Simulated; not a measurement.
# SrO (Fm-3m): Cs_Sr, q = 0

Wanted: the geometry of Cs_Sr at charge 0 in SrO (Fm-3m), and the states that it brings. We take a cell of 54 host atoms with 1 Sr taken out and 1 Cs put in.

Program: an electronic-structure code. Level of theory: plane-wave PAW DFT, r2SCAN; relaxation and single points of a defect supercell. Results are calculated unless marked as measured.

**1. The structure**

The cell holds 54 atoms: 26 Sr, 27 O and 1 Cs. Cell: a = 10.947 Å, b = 10.947 Å, c = 10.947 Å, α = 60.0°, β = 60.0°, γ = 60.0°. It derives from SrO (space group Fm-3m). Nearest the centre at fractional (0.500, 0.500, 0.500): Cs27 at 0.00 Å, O30 at 2.58 Å, O36 at 2.58 Å, O52 at 2.58 Å, O48 at 2.58 Å, O46 at 2.58 Å, O34 at 2.58 Å, Sr11 at 3.65 Å.

The host's dielectric constants go in as inputs: 3.86 for the electrons alone, 21.43 with the ions, computed on the host (DFPT, PBEsol, on the r2SCAN cell), and a cell off the functional's own equilibrium shifts the ionic part.

The cell's shortest repeat is 10.9 Å.

The total moment is held at 1 μB.

**2. Geometry, r2SCAN**

Random displacements of about 0.05 Å break the site symmetry at the start, so that the relaxation can reach a distorted minimum if there is one. Forces are taken at one point at (¼, ¼, ¼). The electron count is odd, so at least one spin is unpaired; this run locks the moment at 1 μB.

Contents of q0_M1.relax/input.yaml:

```yaml
crystal:
  lattice:
    - [0.0, 7.74040792, 7.74040792]
    - [7.74040792, 0.0, 7.74040792]
    - [7.74040792, 7.74040792, 0.0]
  atoms:
    - { symbol: Sr, position: [0.16666667, 0.16666667, 0.16666667] }
    - { symbol: O, position: [0.0, 0.0, 0.0] }
    - { symbol: Sr, position: [0.16666667, 0.16666667, 0.5] }
    - { symbol: O, position: [0.0, 0.0, 0.33333333] }
    - { symbol: Sr, position: [0.16666667, 0.16666667, 0.83333333] }
    - { symbol: O, position: [0.0, 0.0, 0.66666667] }
    - { symbol: Sr, position: [0.16666667, 0.5, 0.16666667] }
    - { symbol: O, position: [0.0, 0.33333333, 0.0] }
    - { symbol: Sr, position: [0.16666667, 0.5, 0.5] }
    - { symbol: O, position: [0.0, 0.33333333, 0.33333333] }
    - { symbol: Sr, position: [0.16666667, 0.5, 0.83333333] }
    - { symbol: O, position: [0.0, 0.33333333, 0.66666667] }
    - { symbol: Sr, position: [0.16666667, 0.83333333, 0.16666667] }
    - { symbol: O, position: [0.0, 0.66666667, 0.0] }
    - { symbol: Sr, position: [0.16666667, 0.83333333, 0.5] }
    - { symbol: O, position: [0.0, 0.66666667, 0.33333333] }
    - { symbol: Sr, position: [0.16666667, 0.83333333, 0.83333333] }
    - { symbol: O, position: [0.0, 0.66666667, 0.66666667] }
    - { symbol: Sr, position: [0.5, 0.16666667, 0.16666667] }
    - { symbol: O, position: [0.33333333, 0.0, 0.0] }
    - { symbol: Sr, position: [0.5, 0.16666667, 0.5] }
    - { symbol: O, position: [0.33333333, 0.0, 0.33333333] }
    - { symbol: Sr, position: [0.5, 0.16666667, 0.83333333] }
    - { symbol: O, position: [0.33333333, 0.0, 0.66666667] }
    - { symbol: Sr, position: [0.5, 0.5, 0.16666667] }
    - { symbol: O, position: [0.33333333, 0.33333333, 0.0] }
    - { symbol: Cs, position: [0.5, 0.5, 0.5] }
    - { symbol: O, position: [0.33333333, 0.33333333, 0.33333333] }
    - { symbol: Sr, position: [0.5, 0.5, 0.83333333] }
    - { symbol: O, position: [0.33333333, 0.33333333, 0.66666667] }
    - { symbol: Sr, position: [0.5, 0.83333333, 0.16666667] }
    - { symbol: O, position: [0.33333333, 0.66666667, 0.0] }
    - { symbol: Sr, position: [0.5, 0.83333333, 0.5] }
    - { symbol: O, position: [0.33333333, 0.66666667, 0.33333333] }
    - { symbol: Sr, position: [0.5, 0.83333333, 0.83333333] }
    - { symbol: O, position: [0.33333333, 0.66666667, 0.66666667] }
    - { symbol: Sr, position: [0.83333333, 0.16666667, 0.16666667] }
    - { symbol: O, position: [0.66666667, 0.0, 0.0] }
    - { symbol: Sr, position: [0.83333333, 0.16666667, 0.5] }
    - { symbol: O, position: [0.66666667, 0.0, 0.33333333] }
    - { symbol: Sr, position: [0.83333333, 0.16666667, 0.83333333] }
    - { symbol: O, position: [0.66666667, 0.0, 0.66666667] }
    - { symbol: Sr, position: [0.83333333, 0.5, 0.16666667] }
    - { symbol: O, position: [0.66666667, 0.33333333, 0.0] }
    - { symbol: Sr, position: [0.83333333, 0.5, 0.5] }
    - { symbol: O, position: [0.66666667, 0.33333333, 0.33333333] }
    - { symbol: Sr, position: [0.83333333, 0.5, 0.83333333] }
    - { symbol: O, position: [0.66666667, 0.33333333, 0.66666667] }
    - { symbol: Sr, position: [0.83333333, 0.83333333, 0.16666667] }
    - { symbol: O, position: [0.66666667, 0.66666667, 0.0] }
    - { symbol: Sr, position: [0.83333333, 0.83333333, 0.5] }
    - { symbol: O, position: [0.66666667, 0.66666667, 0.33333333] }
    - { symbol: Sr, position: [0.83333333, 0.83333333, 0.83333333] }
    - { symbol: O, position: [0.66666667, 0.66666667, 0.66666667] }
  host:
    repeats: [3, 3, 3]
    atoms:
      - { symbol: Sr, position: [0.5, 0.5, 0.5] }
      - { symbol: O, position: [0.0, 0.0, 0.0] }
basis:
  ecutwfc: 500
  xc_grid: 2
hamiltonian:
  xc: r2scan
  pseudopotentials: { kind: paw, paw: { folder: soft_1 } }
kpoints:
  mp_grid: { grid: [1, 1, 1], shift: [0.25, 0.25, 0.25] }
magnetization:
  spin_polarized: true
  initial_magnetization: 1
  spin_locking: { lock_magnetization: hard }
scf:
  occupations: { method: fixed }
  max_iter: 60
output:
  forces: true
  charged_corrections:
    epsilon: 3.86
    static_epsilon: 21.43
    defect_position: [0.5, 0.5, 0.5]
relax:
  f_tol: 0.02
  max_steps: 80
  random_displacement: { amplitude: 0.05, seed: 7612 }
checkpoint:
  write: "../q0_M1.relax.run"
  compress: false
  write_wavefunctions: true
  write_every: 100000
```

Run with:

```console
dft run input.yaml --threads 4 --pin off --max-ram 15073MiB --backend cpu --events-out ev --progress --plain --runs-dir out
```

Numbers of over 12 decimals in the logs are rounded to 6 here.

The program printed:

```text
[... repeated set-up lines and file paths are left out, and long positions are rounded to six places ...]
Warning: This run holds its total moment fixed (magnetization.spin_locking.lock_magnetization: hard) and mixes its density by anderson or broyden (scf.mixing.algorithm, typed or taken by auto). [...]
Engine: dft, aarch64-unknown-linux-gnu
Pseudopotentials: kind: paw
Pseudopotential: Sr, paw, valence charge 10, recommended cutoff 500 eV (meta_gga), soft_1/Sr.paw
Pseudopotential: O, paw, valence charge 6, recommended cutoff 500 eV (meta_gga), soft_1/O.paw
Pseudopotential: Cs, paw, valence charge 9, recommended cutoff 500 eV (meta_gga), soft_1/Cs.paw
Functional definition: r2SCAN
  parameter k0 = 0.174
  parameter k1 = 0.065
  parameter a1 = 4.9479
  exchange = r2scan_x(k0 = k0, k1 = k1, a1 = a1)
  correlation = r2scan_c
Crystal: 54 atoms, lattice volume = 927.516 Å³
Basis set: ecut = 500 eV, 23505 PW (Γ), exchange–correlation on 160×160×160 points (8 copies of the dense FFT grid, shifted against one another)
Bands: 270, of which v1, the nominal top of the filled ones, is band 216 counted from 1 (215 counted from 0)
Symmetry: 1 space group operations
k-points: 1
Non-local potential: Sr, projectors of the file, l = 0: 3, l = 1: 2, l = 2: 2
Non-local potential: O, projectors of the file, l = 0: 2, l = 1: 2, l = 2: 1
Non-local potential: Cs, projectors of the file, l = 0: 3, l = 1: 2, l = 2: 2, l = 3: 2
PAW form: soft (Blöchl's): semilocal exchange-correlation on the pseudo side does not see the compensation charge
PAW frozen core: Sr, regenerated for the run's functional (the file was generated under x = pbe(κ = 0.804, μ = 0.219515), c = pbe(β = 0.066725))
PAW frozen core: O, regenerated for the run's functional (the file was generated under x = pbe(κ = 0.804, μ = 0.219515), c = pbe(β = 0.066725))
PAW frozen core: Cs, regenerated for the run's functional (the file was generated under x = pbe(κ = 0.804, μ = 0.219515), c = pbe(β = 0.066725))
PAW one-centre angular grid: Sr, 302 points (default); XC on 160 Gauss nodes
PAW one-centre angular grid: O, 302 points (default); XC on 160 Gauss nodes
PAW one-centre angular grid: Cs, 302 points (default); XC on 160 Gauss nodes
Initial density: superposition of atomic densities (chi_scale 0.1, normalization cell, long waves kept (reshape's long-wave potential 0.02 eV rms))
Starting moments: Σ|m| = 1 μB on 54 of 54 sites
Initial wavefunctions: pseudopotential atomic-orbital guess
Functional: x = r2scan, c = r2scan; τ floored in thin density (d = 2e-4 eV/Å³)
SCF iter   1: F=—  HF=-113554.203713 eV  |F-HF|=—  |Δ(HF+E_count)|=         —  Δρ=3.82e-2 (↑3.61e-2 ↓3.82e-2)  dr2=3.94e1  dr2_τ=4.61e-1  dr2_m=2.10e-1  M=1.000 μB ∫|m|=1.102 μB  β_m=1.20  ethr=3.10e-3  ⟨swp⟩=14.0  Hψ=3234  notcnv=0  defer=104
preconditioner: auto → Resta (q_TF=auto, 2.401 Å⁻¹)  ε∞=3.2  [insulator: Δε(μ)=0.044 eV  Ē_g=15.990 eV  n_scr=180 (ndim 8)  ℏωp=23.7 eV  f_vac=0.000  ε∞_Penn≈3.2]
spin=Collinear: Resta preconditioning applied to the charge; magnetization (m = ρ↑ − ρ↓) channel mixes plain (no charge-response kernel on spin).
SCF iter   2: F=—  HF=-113552.249776 eV  |F-HF|=—  |Δ(HF+E_count)|=    1.95e0  Δρ=1.72e-2 (↑1.58e-2 ↓1.72e-2)  dr2=9.59e0  dr2_τ=1.81e-1  dr2_m=1.24e-1  M=1.000 μB ∫|m|=1.237 μB  β_m=1.20  ethr=3.10e-3  ⟨swp⟩=4.0  Hψ=926  notcnv=0  defer=101  κ⁻¹=1.0e0(r=1)
SCF iter   3: F=—  HF=-113552.796323 eV  |F-HF|=—  |Δ(HF+E_count)|=   5.47e-1  Δρ=1.11e-2 (↑1.04e-2 ↓1.11e-2)  dr2=4.78e0  dr2_τ=4.10e-2  dr2_m=3.18e-2  M=1.000 μB ∫|m|=1.260 μB  β_m=1.20  ethr=2.23e-3  ⟨swp⟩=2.0  Hψ=593  notcnv=0  defer=104  κ⁻¹=6.2e-2(r=2)
SCF iter   4: F=—  HF=-113554.002807 eV  |F-HF|=—  |Δ(HF+E_count)|=    1.21e0  Δρ=1.60e-2 (↑5.94e-3 ↓1.60e-2)  dr2=3.95e0  dr2_τ=6.93e-2  dr2_m=5.06e-1  M=1.000 μB ∫|m|=1.324 μB  β_m=1.20  ethr=1.11e-3  ⟨swp⟩=2.5  Hψ=896  notcnv=0  defer=105  κ⁻¹=4.4e-2(r=3)
SCF iter   5: F=—  HF=-113554.053544 eV  |F-HF|=—  |Δ(HF+E_count)|=   5.07e-2  Δρ=1.11e-2 (↑5.03e-3 ↓1.11e-2)  dr2=2.50e0  dr2_τ=2.77e-2  dr2_m=1.84e-1  M=1.000 μB ∫|m|=1.277 μB  β_m=1.20  ethr=9.16e-4  ⟨swp⟩=2.0  Hψ=445  notcnv=0  defer=102  κ⁻¹=5.6e-3(r=4)
SCF iter   6: F=—  HF=-113554.304877 eV  |F-HF|=—  |Δ(HF+E_count)|=   2.51e-1  Δρ=1.61e-2 (↑2.89e-3 ↓1.61e-2)  dr2=2.99e0  dr2_τ=6.78e-2  dr2_m=5.74e-1  M=1.000 μB ∫|m|=1.314 μB  β_m=1.20  ethr=5.80e-4  ⟨swp⟩=4.0  Hψ=867  notcnv=0  defer=104  κ⁻¹=2.2e-3(r=5)
SCF iter   7: F=—  HF=-113554.246013 eV  |F-HF|=—  |Δ(HF+E_count)|=   5.89e-2  Δρ=8.28e-3 (↑1.69e-3 ↓8.28e-3)  dr2=8.76e-1  dr2_τ=1.51e-2  dr2_m=1.41e-1  M=1.000 μB ∫|m|=1.248 μB  β_m=1.20  ethr=5.80e-4  ⟨swp⟩=2.0  Hψ=627  notcnv=0  defer=103  κ⁻¹=1.4e-3(r=6)
SCF iter   8: F=—  HF=-113554.227889 eV  |F-HF|=—  |Δ(HF+E_count)|=   1.81e-2  Δρ=4.78e-3 (↑1.38e-3 ↓4.78e-3)  dr2=3.05e-1  dr2_τ=5.42e-3  dr2_m=4.51e-2  M=1.000 μB ∫|m|=1.199 μB  β_m=1.20  ethr=2.03e-4  ⟨swp⟩=2.5  Hψ=517  notcnv=0  defer=105  κ⁻¹=8.4e-4(r=7)
SCF iter   9: F=—  HF=-113554.248952 eV  |F-HF|=—  |Δ(HF+E_count)|=   2.11e-2  Δρ=5.68e-3 (↑1.01e-3 ↓5.68e-3)  dr2=4.09e-1  dr2_τ=6.71e-3  dr2_m=6.59e-2  M=1.000 μB ∫|m|=1.213 μB  β_m=1.20  ethr=7.08e-5  ⟨swp⟩=4.0  Hψ=829  notcnv=0  defer=105  κ⁻¹=4.8e-4(r=8)
SCF iter  10: F=—  HF=-113554.249066 eV  |F-HF|=—  |Δ(HF+E_count)|=   1.14e-4  Δρ=2.25e-3 (↑6.07e-4 ↓2.25e-3)  dr2=6.29e-2  dr2_τ=1.04e-3  dr2_m=1.04e-2  M=1.000 μB ∫|m|=1.196 μB  β_m=1.20  ethr=7.08e-5  ⟨swp⟩=2.0  Hψ=530  notcnv=0  defer=105  κ⁻¹=4.4e-4(r=8)
SCF iter  11: F=—  HF=-113554.251086 eV  |F-HF|=—  |Δ(HF+E_count)|=   2.02e-3  Δρ=1.12e-3 (↑3.24e-4 ↓1.12e-3)  dr2=1.65e-2  dr2_τ=2.68e-4  dr2_m=2.61e-3  M=1.000 μB ∫|m|=1.196 μB  β_m=1.20  ethr=1.46e-5  ⟨swp⟩=3.0  Hψ=772  notcnv=0  defer=105  κ⁻¹=1.1e-4(r=8)
SCF iter  12: F=—  HF=-113554.251403 eV  |F-HF|=—  |Δ(HF+E_count)|=   3.17e-4  Δρ=5.18e-4 (↑1.13e-4 ↓5.18e-4)  dr2=3.51e-3  dr2_τ=5.69e-5  dr2_m=5.39e-4  M=1.000 μB ∫|m|=1.193 μB  β_m=1.20  ethr=3.82e-6  ⟨swp⟩=2.0  Hψ=637  notcnv=0  defer=105  κ⁻¹=2.2e-5(r=8)
SCF iter  13: F=—  HF=-113554.253183 eV  |F-HF|=—  |Δ(HF+E_count)|=   1.78e-3  Δρ=3.48e-4 (↑5.72e-5 ↓3.48e-4)  dr2=1.56e-3  dr2_τ=2.55e-5  dr2_m=2.40e-4  M=1.000 μB ∫|m|=1.193 μB  β_m=1.20  ethr=8.13e-7  ⟨swp⟩=2.0  Hψ=552  notcnv=0  defer=105  κ⁻¹=5.0e-6(r=8)
SCF iter  14: F=—  HF=-113554.253180 eV  |F-HF|=—  |Δ(HF+E_count)|=   3.83e-6  Δρ=1.08e-4 (↑3.80e-5 ↓1.08e-4)  dr2=1.51e-4  dr2_τ=2.46e-6  dr2_m=2.33e-5  M=1.000 μB ∫|m|=1.193 μB  β_m=1.20  ethr=3.63e-7  ⟨swp⟩=1.5  Hψ=445  notcnv=0  defer=105  κ⁻¹=4.7e-6(r=8)
[...]
SCF iter  11: F=—  HF=-113555.993515 eV  |F-HF|=—  |Δ(HF+E_count)|=   1.68e-3  Δρ=3.60e-5 (↑3.42e-6 ↓3.60e-5)  dr2=1.81e-5  dr2_τ=2.81e-7  dr2_m=2.63e-6  M=1.000 μB ∫|m|=1.200 μB  β_m=1.20  ethr=1.86e-8  ⟨swp⟩=1.0  Hψ=442  notcnv=0  defer=98  κ⁻¹=1.3e-6(r=8)
SCF iter  12: F=—  HF=-113555.993515 eV  |F-HF|=—  |Δ(HF+E_count)|=   6.23e-8  Δρ=3.53e-5 (↑1.90e-6 ↓3.53e-5)  dr2=1.68e-5  dr2_τ=2.64e-7  dr2_m=2.62e-6  M=1.000 μB ∫|m|=1.200 μB  β_m=1.20  ethr=4.19e-9  ⟨swp⟩=1.0  Hψ=442  notcnv=0  defer=98  κ⁻¹=4.1e-7(r=8)
SCF iter  13: F=—  HF=-113555.993515 eV  |F-HF|=—  |Δ(HF+E_count)|=   8.66e-8  Δρ=7.31e-6 (↑1.23e-6 ↓7.31e-6)  dr2=7.02e-7  dr2_τ=1.11e-8  dr2_m=1.03e-7  M=1.000 μB ∫|m|=1.200 μB  β_m=1.20  ethr=3.89e-9  ⟨swp⟩=1.0  Hψ=442  notcnv=0  defer=98  κ⁻¹=3.4e-7(r=8)
SCF iter  14: F=—  HF=-113555.993515 eV  |F-HF|=—  |Δ(HF+E_count)|=   4.35e-9  Δρ=4.32e-6 (↑6.61e-7 ↓4.32e-6)  dr2=2.61e-7  dr2_τ=4.32e-9  dr2_m=3.89e-8  M=1.000 μB ∫|m|=1.200 μB  β_m=1.20  ethr=1.63e-10  ⟨swp⟩=1.0  Hψ=442  notcnv=0  defer=98  κ⁻¹=8.6e-7(r=8)
SCF iter  15: F=—  HF=-113555.993515 eV  |F-HF|=—  |Δ(HF+E_count)|=  3.06e-10  Δρ=1.66e-6 (↑2.46e-7 ↓1.66e-6)  dr2=3.46e-8  dr2_τ=6.10e-10  dr2_m=5.83e-9  M=1.000 μB ∫|m|=1.200 μB  β_m=1.20  ethr=2.32e-11  ⟨swp⟩=3.0  Hψ=1144  notcnv=0  κ⁻¹=2.5e-7(r=8)
SCF iter  16: F=—  HF=-113555.993515 eV  |F-HF|=—  |Δ(HF+E_count)|=  4.07e-10  Δρ=8.89e-7 (↑1.11e-7 ↓8.89e-7)  dr2=1.05e-8  dr2_τ=1.66e-10  dr2_m=1.61e-9  M=1.000 μB ∫|m|=1.200 μB  β_m=1.20  ethr=8.03e-12  ⟨swp⟩=2.0  Hψ=927  notcnv=0  κ⁻¹=7.3e-8(r=8)
SCF iter  17: F=-113555.993515 eV  HF=-113555.993515 eV  |F-HF|=1.40e-9  |Δ(HF+E_count)|=  1.16e-10  Δρ=3.74e-7 (↑6.47e-8 ↓3.74e-7)  dr2=1.93e-9  dr2_τ=3.01e-11  dr2_m=2.80e-10  M=1.000 μB ∫|m|=1.200 μB  ethr=2.43e-12  ⟨swp⟩=2.0  Hψ=924  notcnv=0
SCF 6 converged in 17 iterations: F = -113555.993515 eV  dr2 = 1.93e-9
relax step   6: F+E_penalty+E_count = -113555.99351511 eV  Δ(F+E_penalty+E_count) = -1.922e-3 eV  max|allowed force component| = 6.763e-3 eV/Å  Δτ_max = 0.0084 Å  (17 SCF iters, accepted)
NSCF: frozen V_eff on 1 k-points
the search or the solves at the SCF's close seem to have found levels that the self-consistency loop had missed (the run counts 3). By its estimate they hold under 1e-12 electrons; where the run keeps them, the occupations were computed again with them
iter 1 solved again at ethr=1.00e-12 eV; its pass at ethr=3.10e-3 eV (dr2=1.55e-9 eV) is discarded
SCF iter   1: F=—  HF=-113555.993515 eV  |F-HF|=—  |Δ(HF+E_count)|=         —  Δρ=3.75e-7 (↑6.66e-8 ↓3.75e-7)  dr2=1.96e-9  dr2_τ=3.03e-11  dr2_m=2.79e-10  M=1.000 μB ∫|m|=1.200 μB  β_m=1.20  ethr=1.00e-12  ⟨swp⟩=2.0  Hψ=1923  notcnv=0
SCF iter   2: F=—  HF=-113555.993515 eV  |F-HF|=—  |Δ(HF+E_count)|=    0.00e0  Δρ=1.44e-6 (↑1.15e-7 ↓1.44e-6)  dr2=2.38e-8  dr2_τ=5.04e-10  dr2_m=4.86e-9  M=1.000 μB ∫|m|=1.200 μB  β_m=1.20  ethr=1.00e-12  ⟨swp⟩=2.5  Hψ=926  notcnv=0  κ⁻¹=1.0e0(r=1)
SCF iter   3: F=-113555.993515 eV  HF=-113555.993515 eV  |F-HF|=2.72e-9  |Δ(HF+E_count)|=  4.37e-11  Δρ=5.24e-7 (↑4.68e-8 ↓5.24e-7)  dr2=3.65e-9  dr2_τ=5.96e-11  dr2_m=5.72e-10  M=1.000 μB ∫|m|=1.200 μB  ethr=1.00e-12  ⟨swp⟩=2.0  Hψ=917  notcnv=0
SCF 7 converged in 3 iterations: F = -113555.993515 eV  dr2 = 3.65e-9
NSCF: frozen V_eff on 1 k-points
the band table was solved once a step of the walk had ended and its energy, with any forces and stress, was formed, with the checks that follow a solve (1924 applications of the Hamiltonian). They found nothing against the state; [...]
SCF converged after 3 iterations
Stability not checked: this state was not tested for a lower state beside it, because the mixer in use, unlike msr1, does not test its closes by its own steps (another_mixer; see scf.mixing.algorithm and scf.lower_state_search)
Magnetization: 1.0000 μB (216.0000 up, 215.0000 down)
Absolute magnetization: 1.1990 μB (∫|ρ↑−ρ↓|, with the PAW one-centre terms)
Spin contamination: 0.0046 ħ² per cell (⟨S²⟩ above its minimum at these occupations)
Per-site moments (μB) at R_I (Å): [(-1.551878136270001e-5, 1.062669), (0.098183, 1.053537), (-3.145741464166496e-5, 1.062503), [... 51 left out ...]
Free energy (F): -113555.993515 eV
Harris-Foulkes:  -113555.993515 eV  (|F-HF|=2.72e-9)
Internal energy: -113555.993515 eV  (E = F + TS)
E sigma→0 (E₀):  -113555.993515 eV
Fermi energy:    7.823964 (↑ 7.485421, ↓ 7.823964) eV
--- Per-component energies (eV) ---
  E_band       = -1824.391205
  E_kinetic    = 10869.928336
  E_local      = -23577.167656  (includes V_loc(G=0)·N_el)
  E_nonlocal   = 7466.767024
  E_hartree    = 6380.029690
  E_xc         = -6434.000052
  E_vxc        = -7430.077017  (∫ρ·V_xc dr)
  E_paw        = -80034.592824  (= ΣΔE_a)
  E_vpaw       = -2338.686505  (= ΣTr[D̂ρ^β])
  E_aug_tail   = 0.007279  (compensation charges beyond the density's cutoff)
  E_vtau       = 424.777940  (kinetic-family band-sum trace: ∫τ·v_τ [+ j·A + Jᵃ·Aᵃ] dr)
  E_ewald      = -28222.355841
  E_core_change = -4.609471  (= ΣΔE_core)
  E_smearing   = -0.000000  (= −TS)
  E_closure    = -0.000000  (closes the sum)
  Σ components = -113555.993515   (vs F -113555.993515, Δ=0.00e0)
--- Forces (eV/Å), atoms counted from 1 ---
  atom   1  Sr    -0.00110333    -0.00395770     0.00220651
  atom   2  O      0.00050110     0.00008426     0.00103082
  [... 6 atoms left out ...]
  atom   9  Sr    -0.00071886     0.00245405    -0.00508313
  [... 1 atom left out ...]
  atom  11  Sr     0.00015387     0.00111955    -0.00464581
  [... 3 atoms left out ...]
  atom  15  Sr     0.00014641     0.00583411     0.00219605
  [... 11 atoms left out ...]
  atom  27  Cs    -0.00206688     0.00059187    -0.00062271
  [... 2 atoms left out ...]
  atom  30  O      0.00095657     0.00078730    -0.00173858
  [... 3 atoms left out ...]
  atom  34  O      0.00016797     0.00235901     0.00058396
  [... 1 atom left out ...]
  atom  36  O      0.00064494     0.00032488    -0.00296306
  [... 9 atoms left out ...]
  atom  46  O     -0.00217923    -0.00038413     0.00142657
  [... 1 atom left out ...]
  atom  48  O      0.00126716     0.00532447    -0.00035097
  [... 3 atoms left out ...]
  atom  52  O     -0.00161370     0.00075712     0.00213442
  [... 2 atoms left out ...]
  max |Σ_I F_I| component: 5.29e-3 eV/Å
--- Band table (eV) ---
  k-point 0 ↑: bands = ["-25.7895", "-25.7436", "-25.7283", "-25.7183", [... 262 left out ...] "15.6515", "15.6913", "15.6985", "15.7452"]
  k-point 0 ↓: bands = ["-25.7903", "-25.7447", "-25.7297", "-25.7192", [... 262 left out ...] "15.6589", "15.7006", "15.7099", "15.7563"]
--- Relaxed structure (6 steps of the walk, 5 accepted, 0 SCFs on fresh bases) ---
  F+E_penalty+E_count = -113555.99351511 eV   max|allowed force component| = 6.763e-3 eV/Å
  atoms:
    - { symbol: Sr, position: [0.166693, 0.166300, 0.166938] }
    - { symbol: O, position: [0.000259, -5.836595605734405e-5, 0.000491] }
    [... 6 atoms left out ...]
    - { symbol: Sr, position: [0.165714, 0.499968, 0.500524] }
    [... 1 atom left out ...]
    - { symbol: Sr, position: [0.165758, 0.500046, 0.834986] }
    [... 3 atoms left out ...]
    - { symbol: Sr, position: [0.165374, 0.835070, 0.500447] }
    [... 11 atoms left out ...]
    - { symbol: Cs, position: [0.500203, 0.500051, 0.500475] }
    [... 2 atoms left out ...]
    - { symbol: O, position: [0.321083, 0.318869, 0.680695] }
    [... 3 atoms left out ...]
    - { symbol: O, position: [0.320060, 0.681209, 0.320326] }
    [... 1 atom left out ...]
    - { symbol: O, position: [0.320035, 0.681173, 0.679702] }
    [... 9 atoms left out ...]
    - { symbol: O, position: [0.680548, 0.318786, 0.321301] }
    [... 1 atom left out ...]
    - { symbol: O, position: [0.680407, 0.318813, 0.680575] }
    [... 3 atoms left out ...]
    - { symbol: O, position: [0.679448, 0.681092, 0.320271] }
    [... 2 atoms left out ...]
```

Wall time 6.7 min (4 threads of Arm Neoverse V2, shared host); peak memory 3.9 GiB; 26 min of CPU time.

Relaxation path:

| step | energy less that of the first step (eV) | largest force component (eV/Å) |
| --- | --- | --- |
| 1 | 0.0000 | 2.5538 |
| 2 | -1.4878 | 0.5001 |
| 3 | -1.7274 | 0.1134 |
| 4 | -1.7191 | 0.1166 |
| 5 | -1.7384 | 0.0374 |
| 6 | -1.7403 | 0.0068 |

Relaxation step 4 was tried and not accepted.

The atoms that moved most (Å, from the sites as typed, ahead of the random displacement, the mean shift of all atoms taken out):

| atom | dx | dy | dz | length |
| --- | --- | --- | --- | --- |
| O36 | 0.210 | -0.008 | 0.008 | 0.210 |
| O34 | 0.008 | -0.209 | 0.008 | 0.210 |
| O46 | -0.209 | 0.008 | -0.007 | 0.210 |
| O52 | 0.007 | -0.008 | 0.209 | 0.209 |
| O30 | -0.007 | 0.008 | -0.209 | 0.209 |
| O48 | -0.008 | 0.208 | -0.008 | 0.208 |
| Sr41 | 0.004 | 0.026 | 0.004 | 0.026 |
| Sr13 | -0.004 | -0.026 | -0.004 | 0.026 |

The largest force component ends at 0.0068 eV/Å, within the tolerance of 0.02 eV/Å. The energy fell by 1.74 eV, counted from the randomly displaced start.

Neighbours of Cs27 at the end:

| atom | distance (Å) |
| --- | --- |
| O52 | 2.789 |
| O34 | 2.789 |
| O30 | 2.789 |
| O48 | 2.789 |
| O36 | 2.789 |
| O46 | 2.790 |
| Sr25 | 3.661 |
| Sr11 | 3.661 |
| Sr9 | 3.662 |
| Sr29 | 3.662 |
| Sr43 | 3.662 |
| Sr45 | 3.662 |
| Sr33 | 3.665 |
| Sr21 | 3.666 |
| Sr31 | 3.666 |
| Sr15 | 3.666 |

[end of part 1 of 2]

[Logs are printed without paths, hosts, clocks, repeated set-up lines and the standing remarks that a program may print on its own settings, such as how far it seeks lower states.]

[Hosts, paths, dates, database ids (printed as entryN), source tags and the programs' standing remarks are cut or masked in the printed files.]

[A defect's name tells the site on which it was built; relaxed atoms can leave that site.]

[For some hosts the program warned that the k-mesh of the response run may be too coarse for force constants and the static dielectric constant; such warnings are not shown here.]
